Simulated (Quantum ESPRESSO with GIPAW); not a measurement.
# How far relaxation moves the shieldings of SiO2

Aim: relax the atoms of SiO2 and see how far that moves its NMR shieldings.

Main program and level: Quantum ESPRESSO with GIPAW 8.0dev (patched build); DFT, PBEsol, plane-wave PAW (pslibrary 1.0.0 recipes), relaxation.

## (1) The starting structure

It takes space group P6_322 (No. 182, hexagonal). Conventional cell: a = 5.069 Å, b = 5.069 Å, c = 8.558 Å, α = 90.00°, β = 90.00°, γ = 120.00°. Nearest to Si lie 4 O at 1.60 to 1.61 Å. Nearest to O lie 2 Si at 1.61 Å. O has 2 Si at 1.60 Å nearest. Farther neighbours and most contacts between anions are not listed.

## (2) Relaxation

The atoms that the input leaves free are moved downhill until their forces fall under the threshold; the cell stays fixed.

Input file relax.in:

```
&control
  calculation = 'relax'
  prefix = 'x'
  outdir = './tmp/'
  pseudo_dir = './'
  nstep = 50
  forc_conv_thr = 6.0d-04
  etot_conv_thr = 1.0d-05
/
&system
  ibrav = 0
  nat = 12
  ntyp = 2
  ecutwfc = 50
  ecutrho = 330
  nbnd = 32
/
&electrons
  conv_thr = 1.0d-08
  mixing_beta = 0.7
  electron_maxstep = 100
/
&ions
/
ATOMIC_SPECIES
  Si 28.085 Si.pbesol-n-kjpaw_psl.1.0.0-gipaw.UPF
  O 15.999 O.pbesol-n-kjpaw_psl.1.0.0-gipaw.UPF
CELL_PARAMETERS angstrom
  5.06907389 0.00000000 0.00000000
  -2.53453694 4.38994676 0.00000000
  0.00000000 0.00000000 8.55848854
ATOMIC_POSITIONS crystal
  Si 0.33333333 0.66666667 0.43712580
  Si 0.33333333 0.66666667 0.06287420
  Si 0.66666667 0.33333333 0.56287420
  Si 0.66666667 0.33333333 0.93712580
  O 0.42125874 0.00000000 0.00000000
  O 0.33333333 0.66666667 0.25000000
  O 0.66666667 0.33333333 0.75000000
  O 0.00000000 0.57874125 0.50000000
  O 0.57874125 0.57874125 0.00000000
  O 0.57874125 0.00000000 0.50000000
  O 0.42125874 0.42125874 0.50000000
  O 0.00000000 0.42125874 0.00000000
K_POINTS automatic
  3 3 2 1 1 1
```

Launch:

```sh
> mpirun -np 4 pw.x -nk 4 -in relax.in > relax.out
```

What it wrote:

```text
using ibrav=0 with symmetry is DISCOURAGED, use correct ibrav instead

     bravais-lattice index     =            0
     lattice parameter (alat)  =       9.5792  a.u.
     unit-cell volume          =    1285.2321 (a.u.)^3
     number of atoms/cell      =           12
     number of atomic types    =            2
     number of electrons       =        64.00
     number of Kohn-Sham states=           32
     kinetic-energy cutoff     =      50.0000  Ry
     charge density cutoff     =     330.0000  Ry
     scf convergence threshold =      1.0E-08
     mixing beta               =       0.7000
     number of iterations used =            8  plain     mixing
     energy convergence thresh.=      1.0E-05
     force convergence thresh. =      6.0E-04
     Exchange-correlation= SLA-PW-PSX-PSC
                           (   1   4  10   8   0   0   0)
     nstep                     =           50

     celldm(1)=   9.579161  celldm(2)=   0.000000  celldm(3)=   0.000000
     celldm(4)=   0.000000  celldm(5)=   0.000000  celldm(6)=   0.000000

     crystal axes: (cart. coord. in units of alat)
               a(1) = (   1.000000   0.000000   0.000000 )
               a(2) = (  -0.500000   0.866025   0.000000 )
               a(3) = (   0.000000   0.000000   1.688373 )

     reciprocal axes: (cart. coord. in units 2 pi/alat)
               b(1) = (  1.000000  0.577350 -0.000000 )
               b(2) = (  0.000000  1.154701  0.000000 )
               b(3) = (  0.000000 -0.000000  0.592286 )

     PseudoPot. # 1 for Si read from file:
     ./Si.pbesol-n-kjpaw_psl.1.0.0-gipaw.UPF

     PseudoPot. # 2 for O  read from file:
     ./O.pbesol-n-kjpaw_psl.1.0.0-gipaw.UPF

     atomic species   valence    mass     pseudopotential
     Si                4.00    28.08500     Si( 1.00)
     O                 6.00    15.99900     O ( 1.00)

     12 Sym. Ops. (no inversion) found ( 6 have fractional translation)

   Cartesian axes

     site n.     atom                  positions (alat units)
         1        Si     tau(   1) = (  -0.0000000   0.5773503   0.7380315  )
         2        Si     tau(   2) = (  -0.0000000   0.5773503   0.1061551  )
         3        Si     tau(   3) = (   0.5000000   0.2886751   0.9503417  )
         4        Si     tau(   4) = (   0.5000000   0.2886751   1.5822181  )
         5        O      tau(   5) = (   0.4212587   0.0000000   0.0000000  )
         6        O      tau(   6) = (  -0.0000000   0.5773503   0.4220933  )
         7        O      tau(   7) = (   0.5000000   0.2886751   1.2662799  )
         8        O      tau(   8) = (  -0.2893706   0.5012046   0.8441866  )
         9        O      tau(   9) = (   0.2893706   0.5012046   0.0000000  )
        10        O      tau(  10) = (   0.5787412   0.0000000   0.8441866  )
        11        O      tau(  11) = (   0.2106294   0.3648208   0.8441866  )
        12        O      tau(  12) = (  -0.2106294   0.3648208   0.0000000  )

     number of k points=     4
                       cart. coord. in units 2pi/alat
        k(    1) = (   0.1666667   0.2886751   0.1480715), wk =   0.4444444
        k(    2) = (   0.1666667  -0.4811252   0.1480715), wk =   0.8888889
        k(    3) = (   0.1666667  -0.0962250   0.1480715), wk =   0.4444444
        k(    4) = (  -0.5000000  -0.8660254   0.1480715), wk =   0.2222222

     Dense  grid:   130065 G-vectors     FFT dimensions: (  60,  60,  96)

     Smooth grid:    61429 G-vectors     FFT dimensions: (  45,  45,  80)

     Check: negative core charge=   -0.000003

     Initial potential from superposition of free atoms

     starting charge      63.9978, renormalised to      64.0000
     Starting wfcs are   48 randomized atomic wfcs

     Self-consistent Calculation

     iteration #  1     ecut=    50.00 Ry     beta= 0.70
     Davidson diagonalization with overlap
     ethr =  1.00E-02,  avg # of iterations =  2.0

     total energy              =    -510.50446026 Ry
     estimated scf accuracy    <       3.79778191 Ry

     iteration #  2     ecut=    50.00 Ry     beta= 0.70
     Davidson diagonalization with overlap
     ethr =  5.93E-03,  avg # of iterations =  6.8

     total energy              =    -512.87441090 Ry
     estimated scf accuracy    <       1.55050862 Ry

     iteration #  3     ecut=    50.00 Ry     beta= 0.70
     Davidson diagonalization with overlap
     ethr =  2.42E-03,  avg # of iterations =  2.5

     total energy              =    -512.81168338 Ry
     estimated scf accuracy    <       0.41103526 Ry

     iteration #  4     ecut=    50.00 Ry     beta= 0.70
     Davidson diagonalization with overlap
     ethr =  6.42E-04,  avg # of iterations =  7.0

     total energy              =    -513.11706771 Ry
     estimated scf accuracy    <       0.14127275 Ry

     iteration #  5     ecut=    50.00 Ry     beta= 0.70
     Davidson diagonalization with overlap
     ethr =  2.21E-04,  avg # of iterations =  5.8

     total energy              =    -513.17838344 Ry
     estimated scf accuracy    <       0.01841528 Ry

     iteration #  6     ecut=    50.00 Ry     beta= 0.70
     Davidson diagonalization with overlap
     ethr =  2.88E-05,  avg # of iterations =  7.8

     total energy              =    -513.18247933 Ry
     estimated scf accuracy    <       0.03403782 Ry

     iteration #  7     ecut=    50.00 Ry     beta= 0.70
     Davidson diagonalization with overlap
     ethr =  2.88E-05,  avg # of iterations =  2.0

     total energy              =    -513.17678979 Ry
     estimated scf accuracy    <       0.01208497 Ry

     iteration #  8     ecut=    50.00 Ry     beta= 0.70
     Davidson diagonalization with overlap
     ethr =  1.89E-05,  avg # of iterations =  5.5

     total energy              =    -513.18449229 Ry
     estimated scf accuracy    <       0.00159965 Ry

     iteration #  9     ecut=    50.00 Ry     beta= 0.70
     Davidson diagonalization with overlap
     ethr =  2.50E-06,  avg # of iterations =  5.8

     total energy              =    -513.18582850 Ry
     estimated scf accuracy    <       0.00273874 Ry

     iteration # 10     ecut=    50.00 Ry     beta= 0.70
     Davidson diagonalization with overlap
     ethr =  2.50E-06,  avg # of iterations =  1.5

     total energy              =    -513.18523959 Ry
     estimated scf accuracy    <       0.00326615 Ry

     [... 121 further iterations ...]
[...]
total energy              =    -513.18602400 Ry
[...]
iteration # 14     ecut=    50.00 Ry     beta= 0.70
     Davidson diagonalization with overlap
     ethr =  3.92E-13,  avg # of iterations =  1.0

     total energy              =    -513.18602399 Ry
     estimated scf accuracy    <          3.3E-09 Ry

     iteration # 15     ecut=    50.00 Ry     beta= 0.70
     Davidson diagonalization with overlap
     ethr =  3.92E-13,  avg # of iterations = 13.5

     total energy              =    -513.18602400 Ry
     estimated scf accuracy    <          6.8E-10 Ry

     iteration # 16     ecut=    50.00 Ry     beta= 0.70
     Davidson diagonalization with overlap
     ethr =  3.92E-13,  avg # of iterations =  4.0

     total energy              =    -513.18602400 Ry
     estimated scf accuracy    <          1.1E-10 Ry

     iteration # 17     ecut=    50.00 Ry     beta= 0.70
     Davidson diagonalization with overlap
     ethr =  1.71E-13,  avg # of iterations =  2.0

     total energy              =    -513.18602400 Ry
     estimated scf accuracy    <          1.2E-10 Ry

     iteration # 18     ecut=    50.00 Ry     beta= 0.70
     Davidson diagonalization with overlap
     ethr =  1.71E-13,  avg # of iterations =  1.8

     End of self-consistent calculation
     [one-electron energies left out]

!    total energy              =    -513.18602400 Ry
     total all-electron energy =     -3517.613000 Ry
     estimated scf accuracy    <          1.0E-10 Ry

     The total energy is the sum of the following terms:
     one-electron contribution =    -208.73539248 Ry
     hartree contribution      =     135.61610484 Ry
     xc contribution           =     -84.82284154 Ry
     ewald contribution        =    -143.67863221 Ry
     one-center paw contrib.   =    -211.56526260 Ry

     convergence has been achieved in  18 iterations

     Forces acting on atoms (cartesian axes, Ry/au):

     atom    1 type  1   force =     0.00000000    0.00000000   -0.00000328
     atom    2 type  1   force =     0.00000000    0.00000000    0.00000328
     atom    3 type  1   force =    -0.00000000   -0.00000000    0.00000328
     atom    4 type  1   force =     0.00000000    0.00000000   -0.00000328
     atom    5 type  2   force =     0.00000108   -0.00000000   -0.00000000
     atom    6 type  2   force =     0.00000000   -0.00000000    0.00000000
     atom    7 type  2   force =     0.00000000    0.00000000    0.00000000
     atom    8 type  2   force =     0.00000054   -0.00000093    0.00000000
     atom    9 type  2   force =    -0.00000054   -0.00000093    0.00000000
     atom   10 type  2   force =    -0.00000108    0.00000000    0.00000000
     atom   11 type  2   force =     0.00000054    0.00000093    0.00000000
     atom   12 type  2   force =    -0.00000054    0.00000093    0.00000000

     Total force =     0.000007     Total SCF correction =     0.000008
     SCF correction compared to forces is large: reduce conv_thr to get better values
     Energy error            =      8.5E-08 Ry
     Gradient error          =      3.3E-06 Ry/Bohr

     bfgs converged in   8 scf cycles and   7 bfgs steps
     (criteria: energy <  1.0E-05 Ry, force <  6.0E-04 Ry/Bohr)

     End of BFGS Geometry Optimization

     Final energy             =    -513.1860239954 Ry

     File ./tmp/x.bfgs deleted, as requested
Begin final coordinates

ATOMIC_POSITIONS (crystal)
Si               0.3333333300        0.6666666700        0.4376129456
Si               0.3333333300        0.6666666700        0.0623870544
Si               0.6666666700        0.3333333300        0.5623870544
Si               0.6666666700        0.3333333300        0.9376129456
O                0.4141452584        0.0000000000       -0.0000000000
O                0.3333333300        0.6666666700        0.2500000000
O                0.6666666700        0.3333333300        0.7500000000
O               -0.0000000000        0.5858547316        0.5000000000
O                0.5858547316        0.5858547316       -0.0000000000
O                0.5858547316       -0.0000000000        0.5000000000
O                0.4141452584        0.4141452584        0.5000000000
O                0.0000000000        0.4141452584        0.0000000000
End final coordinates

     XML data file, charge density, pseudopotentials, collected wavefunctions

   JOB DONE.
```

It took 4.2 min on 4 MPI ranks of Arm Neoverse V1, shared host; peak memory 1 GiB.

The steps of the relaxation:

| step | energy less that of the first step (eV) | largest force (eV/Å) |
| --- | --- | --- |
| 1 | 0.0000 | 0.1478 |
| 2 | -0.0026 | 0.1370 |
| 3 | -0.0053 | 0.1252 |
| 4 | -0.0088 | 0.1049 |
| 5 | -0.0129 | 0.0744 |
| 6 | -0.0163 | 0.0260 |
| 7 | -0.0168 | 0.0013 |
| 8 | -0.0168 | 0.0001 |

The atoms that moved most (Å):

| atom | dx | dy | dz | length |
| --- | --- | --- | --- | --- |
| O11 | -0.018 | -0.031 | 0.000 | 0.036 |
| O5 | -0.036 | 0.000 | 0.000 | 0.036 |
| O12 | 0.018 | -0.031 | 0.000 | 0.036 |
| O9 | 0.018 | 0.031 | 0.000 | 0.036 |
| O10 | 0.036 | 0.000 | 0.000 | 0.036 |
| O8 | -0.018 | 0.031 | 0.000 | 0.036 |

Final coordinates:

```xyz
12
Lattice="5.0691 0.0000 0.0000 -2.5345 4.3899 0.0000 0.0000 0.0000 8.5585" Properties=species:S:1:pos:R:3 pbc="T T T"
Si    0.0000    2.9266    3.7453
Si    0.0000    2.9266    0.5339
Si    2.5345    1.4633    4.8132
Si    2.5345    1.4633    8.0245
O     2.0993    0.0000    0.0000
O     0.0000    2.9266    2.1396
O     2.5345    1.4633    6.4189
O    -1.4849    2.5719    4.2792
O     1.4849    2.5719    0.0000
O     2.9697    0.0000    4.2792
O     1.0497    1.8181    4.2792
O    -1.0497    1.8181    0.0000
```

The relaxation ends 1.4 meV an atom lower, with a largest force of 8.4e-5 eV/Å.

## (3) Shieldings on the relaxed structure

The current that a uniform magnetic field induces gives the shielding at each nucleus.

pw.x and gipaw.x (a patched development version of Quantum ESPRESSO), PBEsol, 55 Ry, mesh 4×4×2.

Input file nmr.in:

```
&inputgipaw
  job = 'nmr'
  prefix = 'x'
  tmp_dir = './tmp/'
  restart_mode = 'from_scratch'
  verbosity = 'low'
  q_gipaw = 0.01
  spline_ps = .true.
  conv_threshold = 1.0d-11
  use_nmr_macroscopic_shape = .false.
  pawproj(1) = .true.
  pawproj(2) = .true.
/
```

Launch:

```sh
> mpirun -np 4 gipaw.x -in nmr.in > nmr.out
```

What it wrote:

```text
[banner, memory and clock lines left out]
[a note of our patched build left out]

     Parallelizing q-star over 1 images

     IMPORTANT: XC functional enforced from input :
     Exchange-correlation= PBESOL
                           (   1   4  10   8   0   0   0)
     Any further DFT definition will be discarded
     Please, verify this is what you really want

     Check: negative core charge=   -0.000003
[...]
WARNING: some symmetry operations do not permute x, y and z, so the susceptibility and the shape term are
     wrong: all shieldings move alike (in wurtzite BN nosym gave 13 and 6 ppm more at 3 and 6 points an axis).
     Run pw.x with nosym, and raise the mesh until the susceptibility stays

     alpha_pv=     38.4814 eV

     spline_ps is .false., expect some extrapolation errors

     q-space interpolation up to    66.00 Rydberg

     GIPAW job: nmr
     NMR macroscopic correction: no
[...]
Computing the magnetic susceptibility     isolve=0    ethr=  0.1000E-10
     Starting from scratch
[...]
Atom  3  Si  pos: (  0.500000  0.288675  0.949519)  Total sigma:         439.35
[...]
Atom  4  Si  pos: (  0.500000  0.288675  1.583041)  Total sigma:         439.35
[...]
Atom  5  O   pos: (  0.414145  0.000000  0.000000)  Total sigma:         213.81
[...]
O       5    anisotropy:     91.81    eta:    0.0224
[...]
Atom  6  O   pos: ( -0.000000  0.577350  0.422093)  Total sigma:         215.88
[...]
O       6    anisotropy:     96.67    eta:    0.0000
[...]
Atom  7  O   pos: (  0.500000  0.288675  1.266280)  Total sigma:         215.88
[...]
Atom  8  O   pos: ( -0.292927  0.507365  0.844187)  Total sigma:         213.81
[...]
Atom  9  O   pos: (  0.292927  0.507365  0.000000)  Total sigma:         213.81
[...]
Atom 10  O   pos: (  0.585855  0.000000  0.844187)  Total sigma:         213.81
[...]
Atom 11  O   pos: (  0.207073  0.358660  0.844187)  Total sigma:         213.81
[...]
Atom 12  O   pos: ( -0.207073  0.358660  0.000000)  Total sigma:         213.81
[...]
```

Elapsed: 5.8 min, on 4 MPI ranks; peak memory 0.58 GiB.

Before and after:

| site | atom no. | mean bond before (Å) | after (Å) | σ_iso before (ppm) | after (ppm) |
| --- | --- | --- | --- | --- | --- |
| Si | 1 | 1.607 | 1.614 | 441.1 | 439.4 |
| O(1) | 5 | 1.609 | 1.617 | 215.7 | 213.8 |
| O(2) | 6 | 1.602 | 1.606 | 217.8 | 215.9 |

## (4) Results

```yaml
sigma_iso_of_si: 439.4 ppm
sigma_iso_of_o_1: 213.8 ppm
sigma_iso_of_o_2: 215.9 ppm
```

In words: The largest change of shielding is -1.9 ppm, on O(2). The largest move of an atom is 0.036 Å in the cell's frame. This build of gipaw.x prints that it is not audited and that its numbers are no references by themselves. The session's other runs are not shown; 0 of its 13 runs failed.

[Banner, clock, file and message-heading lines were taken out of the pw.x and gipaw.x logs.]

[Logs are printed without paths, hosts, clocks, repeated set-up lines and the standing remarks that a program may print on its own settings, such as how far it seeks lower states.]

[Hosts, paths, dates, database ids (printed as entryN), source tags and the programs' standing remarks are cut or masked in the printed files.]
